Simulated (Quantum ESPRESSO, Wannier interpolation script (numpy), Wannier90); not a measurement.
# AlRh: Hall response under strain, part 2 of 2

How sensitive is the Hall response of AlRh to the lattice?

Quantum ESPRESSO and Wannier90; PBE, plane waves, spinors with spin–orbit coupling; Wannier interpolation.

So far. Step 6 (Berry-phase sums): On the meshes from coarse to fine the spin Hall component z:xy at 300 K reads 24, 23 and 24 (hbar/e) S/cm. The value is small, and the last step changes it by about 0.5. Step 7 (SCF on spinors, Quantum ESPRESSO): The run, held to time reversal, converged; its Fermi energy lies at 19.01 eV on this program's zero.

## 9. Sums over the zone

Level of this step: Wannier interpolation of PBE plane-wave DFT on spinors with spin-orbit coupling, PseudoDojo norm-conserving fully relativistic potentials; rigid bands, intrinsic parts (Wannier interpolation script (numpy)).

The same sums are made on Wannier90's model.

berry.in reads:

```
seed = w
model = wannier90
reduce_mesh = true
fermi_energy = 19.01179
temperature = 300
threads = 4
electrons = 12
meshes = 25 25 25  60 60 60  85 85 85
outer_window = 7.4 55.66
frozen_window = 7.4 22.01
broadening = 0.1
```

Command:

```
python berry.py berry.in
```

Log:

```text
Wannier interpolation of Berry-phase quantities

 bands 54, functions 26, k-points 125 (5 5 5), neighbours 6
 states in the outer window: 46 to 52; frozen: 12 to 14
 subspace: Omega_I = 22.1278 A^2 [...]; least singular value of the projections 1.90e-01; [...]; share on the trial orbitals 0.9759
 total spread 37.7432 A^2
   n      centre (A)                     spread (A^2)
   1    0.0000    0.0000    0.0000     1.5447
   2    0.0000    0.0000    0.0000     1.5447
   3    0.0000    0.0000    0.0000     1.5212
   4    0.0000    0.0000    0.0000     1.5212
   5    0.0000    0.0000    0.0000     1.5212
   6    0.0000    0.0000    0.0000     1.5212
[...]
sums are averaged over 96 operations of the point group (48 with time reversal)
 Fermi level of the model for 12 electrons at 300 K: 19.1827 eV (+171 meV from the typed one)
 model ready after 4 s

 anomalous Hall conductivity at the Fermi level (S/cm)
   mesh            T = 0: yz          zx          xy    |  T: yz          zx          xy       seconds   points summed
   25   25   25          0.0         0.0         0.0  |         0.0         0.0         0.0       5.5     15625
   60   60   60          0.0         0.0         0.0  |         0.0         0.0         0.0       3.7     10500
   85   85   85          0.0         0.0         0.0  |         0.0         0.0         0.0       7.4     20625
 mesh 25 25 25: spin Hall z:xy x:yz y:zx      13.6      13.6      13.6; orbital    1412.6    1412.6    1412.6; Nernst   0.000   0.000   0.000
 mesh 60 60 60: spin Hall z:xy x:yz y:zx       6.2       6.2       6.2; orbital    1426.9    1426.9    1426.9; Nernst   0.000   0.000   0.000
 mesh 85 85 85: spin Hall z:xy x:yz y:zx       5.5       5.5       5.5; orbital    1426.5    1426.5    1426.5; Nernst   0.000   0.000   0.000
 largest part removed by the averaging on the shifted mesh 25 25 25 (noise of model and mesh): ahc 0, shc 24, ohc 51

 at the Fermi level, T = 300 K: states below 12.000, density of states 0.397 /eV a cell
[...]
plasma energies xx yy zz (eV):    5.265    5.265    5.265
[...]
spin Hall conductivity ((hbar/e) S/cm); rows current, columns field
   x         0.0        0.0        0.0
             0.0        0.0        5.5
             0.0       -5.5        0.0
   y         0.0        0.0       -5.5
             0.0        0.0        0.0
             5.5        0.0        0.0
   z         0.0        5.5        0.0
            -5.5        0.0        0.0
             0.0        0.0        0.0
 orbital (atom-centred) Hall conductivity ((hbar/e) S/cm); rows current, columns field
   x         0.0        0.0        0.0
             0.0        0.0     1426.5
             0.0    -1426.5        0.0
   y         0.0        0.0    -1426.5
             0.0        0.0        0.0
          1426.5        0.0        0.0
   z         0.0     1426.5        0.0
         -1426.5        0.0        0.0
             0.0        0.0        0.0
[...]
done after 20 s
```

Wall time 21 s (4 threads of Arm Neoverse V1, shared host); peak memory 0.4 GiB; 75 s of CPU time.

Counting electrons on the dense mesh moves the Fermi energy by +171 meV from the typed one; the mesh and smearing of the self-consistent run and the miss of the model all enter. All sums of the script use the moved value.

The model follows the run's bands within 1.5 eV of the Fermi energy to 46 meV r.m.s. and 119 meV at worst, inside the 50 and 400 meV that were set as limits.

On the meshes from coarse to fine the spin Hall component z:xy at 300 K reads 14, 6 and 6 (hbar/e) S/cm. The value is small, and the last step changes it by about 0.7.

## 10. The other members

The remaining members follow the same steps, on meshes that follow the cell. Their meshes and the values on the three meshes of the zone sum are listed; a run whose values don't stand shows the reason.

| run | SCF mesh | Wannier mesh | finest sum | spin Hall value on the three meshes |
| --- | --- | --- | --- | --- |
| volume strain -0.060 | 7×7×7 | 5×5×5 | 85×85×85 | 20, 16, 12 |
| volume strain -0.040 | 7×7×7 | 5×5×5 | 105×105×105 | 20, 18, 19 |
| volume strain -0.020 | 7×7×7 | 5×5×5 | 105×105×105 | 28, 27, 27 |
| volume strain +0.020 | 7×7×7 | 5×5×5 | 105×105×105 | 30, 29, 29 |
| volume strain +0.040 | 7×7×7 | 5×5×5 | 105×105×105 | 37, 36, 35 |
| volume strain +0.060 | 7×7×7 | 5×5×5 | 105×105×105 | 41, 42, 42 |
| volume strain +0.080 | 7×7×7 | 5×5×5 | 105×105×105 | 47, 49, 48 |

## 11. Trends

| run | spin Hall conductivity ((hbar/e) S/cm) | miss along the path near the Fermi energy, r.m.s. (eV) |
| --- | --- | --- |
| unstrained | 24 | 0.0288 |
| volume strain -0.080 | 6 | 0.0463 |
| volume strain -0.060 | 12 | 0.0438 |
| volume strain -0.040 | 19 | 0.0405 |
| volume strain -0.020 | 27 | 0.0372 |
| volume strain +0.020 | 29 | 0.0255 |
| volume strain +0.040 | 35 | 0.0234 |
| volume strain +0.060 | 42 | 0.0225 |
| volume strain +0.080 | 48 | 0.0213 |

The runs together, line z:xy. The spin Hall conductivity, z:xy by shift of the Fermi energy, zero at the neutral filling; values in (hbar/e) S/cm:

| shift of the Fermi energy (eV) | unstrained | volume strain -0.080 | volume strain -0.060 | volume strain -0.040 | volume strain -0.020 | volume strain +0.020 |
| --- | --- | --- | --- | --- | --- | --- |
| -1.50 | 40.8 | 15.4 | 23 | 30.4 | 37.6 | 48 |
| -1.35 | 31.7 | 11.3 | 17.9 | 24.2 | 30.2 | 37.9 |
| -1.20 | 27.2 | 11 | 17.3 | 21.7 | 27 | 32.1 |
| -1.05 | 29.1 | 16.4 | 22.2 | 25.3 | 28.9 | 33.1 |
| -0.90 | 37.9 | 29.4 | 33.9 | 36.3 | 38.7 | 40.9 |
| -0.75 | 61.1 | 57.6 | 59.4 | 62.1 | 63.6 | 62.6 |
| -0.60 | 122 | 114 | 118 | 123 | 124 | 124 |
| -0.45 | 121 | 90.2 | 99.4 | 107 | 115 | 129 |
| -0.30 | 76.8 | 52.4 | 59.7 | 66.5 | 73.9 | 83.2 |
| -0.15 | 46.2 | 25.7 | 32.2 | 38.8 | 46.3 | 51.9 |
| 0.00 | 23.7 | 5.5 | 12.3 | 18.8 | 26.8 | 28.8 |
| 0.15 | 6.9 | -10 | -2.7 | 4.6 | 13.3 | 11.3 |
| 0.30 | -4.8 | -21.5 | -12.8 | -4.4 | 6.5 | -0.7 |
| 0.45 | -14.1 | -28.3 | -17.7 | -7.8 | 5.9 | -10.2 |
| 0.60 | -20.9 | -30 | -16.1 | -5.1 | 14.1 | -16.6 |
| 0.75 | -18.4 | -14.1 | 5.7 | 20.5 | 46.7 | -12 |
| 0.90 | 7.6 | 28.1 | 48.2 | 65.7 | 85.1 | 16.6 |
| 1.05 | 42.4 | 65.3 | 78.6 | 90.9 | 102 | 49.8 |
| 1.20 | 62.6 | 83.7 | 92.1 | 99.8 | 107 | 67.4 |
| 1.35 | 70.6 | 90.9 | 96.5 | 102 | 106 | 73.6 |
| 1.50 | 71.6 | 91.7 | 95.9 | 99.4 | 103 | 74.2 |

The three components z:xy, x:yz and y:zx, in (ħ/e) S/cm:

| run | z:xy | x:yz | y:zx |
| --- | --- | --- | --- |
| unstrained | 24 | 24 | 24 |
| volume strain -0.080 | 6 | 6 | 6 |
| volume strain -0.060 | 12 | 12 | 12 |
| volume strain -0.040 | 19 | 19 | 19 |
| volume strain -0.020 | 27 | 27 | 27 |
| volume strain +0.020 | 29 | 29 | 29 |
| volume strain +0.040 | 35 | 35 | 35 |
| volume strain +0.060 | 42 | 42 | 42 |
| volume strain +0.080 | 48 | 48 | 48 |

## 12. A law for the trend

If no state crosses the Fermi energy abruptly, the value should move smoothly with the strain ε, and a parabola σ = c0 + c1 ε + c2 ε² should hold the slope and its change. Runs flagged as in doubt, or whose last mesh step exceeds 10 %, are not used. The run “volume strain +0.040” is left out of the fit.

| ε | computed ((hbar/e) S/cm) | fit | residual |
| --- | --- | --- | --- |
| -0.040 | 19 | 21 | -2 |
| -0.020 | 27 | 23 | 4 |
| 0.000 | 24 | 26 | -2 |
| 0.020 | 29 | 30 | -1 |
| 0.080 | 48 | 48 | 0 |

Least squares gives c0 = 25.78, c1 = 172.4 and c2 = 1276 (hbar/e) S/cm, with an r.m.s. residual of 2.2. At ε = 0.040 the fit gives (25.78) + (172.4) × (0.040) + (1276) × (0.040)² = 35, and the run left out has 35.

## 13. Results

| Quantity | Value |
| --- | --- |
| spin Hall conductivity z:xy, unstrained | 24 (hbar/e) S/cm |
| spin Hall conductivity z:xy, volume strain -0.080 | 6 (hbar/e) S/cm, in doubt |
| spin Hall conductivity z:xy, volume strain -0.060 | 12 (hbar/e) S/cm, in doubt |
| spin Hall conductivity z:xy, volume strain -0.040 | 19 (hbar/e) S/cm |
| spin Hall conductivity z:xy, volume strain -0.020 | 27 (hbar/e) S/cm |
| spin Hall conductivity z:xy, volume strain +0.020 | 29 (hbar/e) S/cm |
| spin Hall conductivity z:xy, volume strain +0.040 | 35 (hbar/e) S/cm |
| spin Hall conductivity z:xy, volume strain +0.060 | 42 (hbar/e) S/cm, in doubt |
| spin Hall conductivity z:xy, volume strain +0.080 | 48 (hbar/e) S/cm |

In words: The three components, equal by symmetry, span 6 to 48 (ħ/e) S/cm over the 9 runs whose values stand. Atoms moved with the cell and were not relaxed. The residuals aren't small against the spread, which can be noise of the meshes and models or real steps; the runs don't tell which. The fit misses the run left out by 0 (hbar/e) S/cm, against a spread of 29 over the series. All runs share the errors of the recipe, which such a test can't show. In doubt for volume strain -0.080: the spin Hall value (on the coarsest mesh the averaging over the point group removed a part that isn't small against it). In doubt for volume strain -0.060: the spin Hall value (on the coarsest mesh the averaging over the point group removed a part that isn't small against it). In doubt for volume strain +0.060: the spin Hall value (on the coarsest mesh the averaging over the point group removed a part that isn't small against it). Only the intrinsic part is computed; wherever there are carriers, scattering adds side-jump and skew parts of either sign. The cell comes from a database of computed structures and need not be a phase that has been made.

[Logs and program files are shortened in this print: banners, set-up blocks, solver, clock and traceback lines can be left out without a mark of their own.]

[Logs are printed without paths, hosts, clocks, repeated set-up lines and the standing remarks that a program may print on its own settings, such as how far it seeks lower states.]

[Hosts, paths, dates, database ids (printed as entryN), source tags and the programs' standing remarks are cut or masked in the printed files.]

[Where a cell is said to come from a database of computed structures, the database is the Materials Project.]

[Lattice constants of own cells that a recipe calls measured were typed without a cited source.]

[This study's Quantum ESPRESSO runs used version 7.5.]
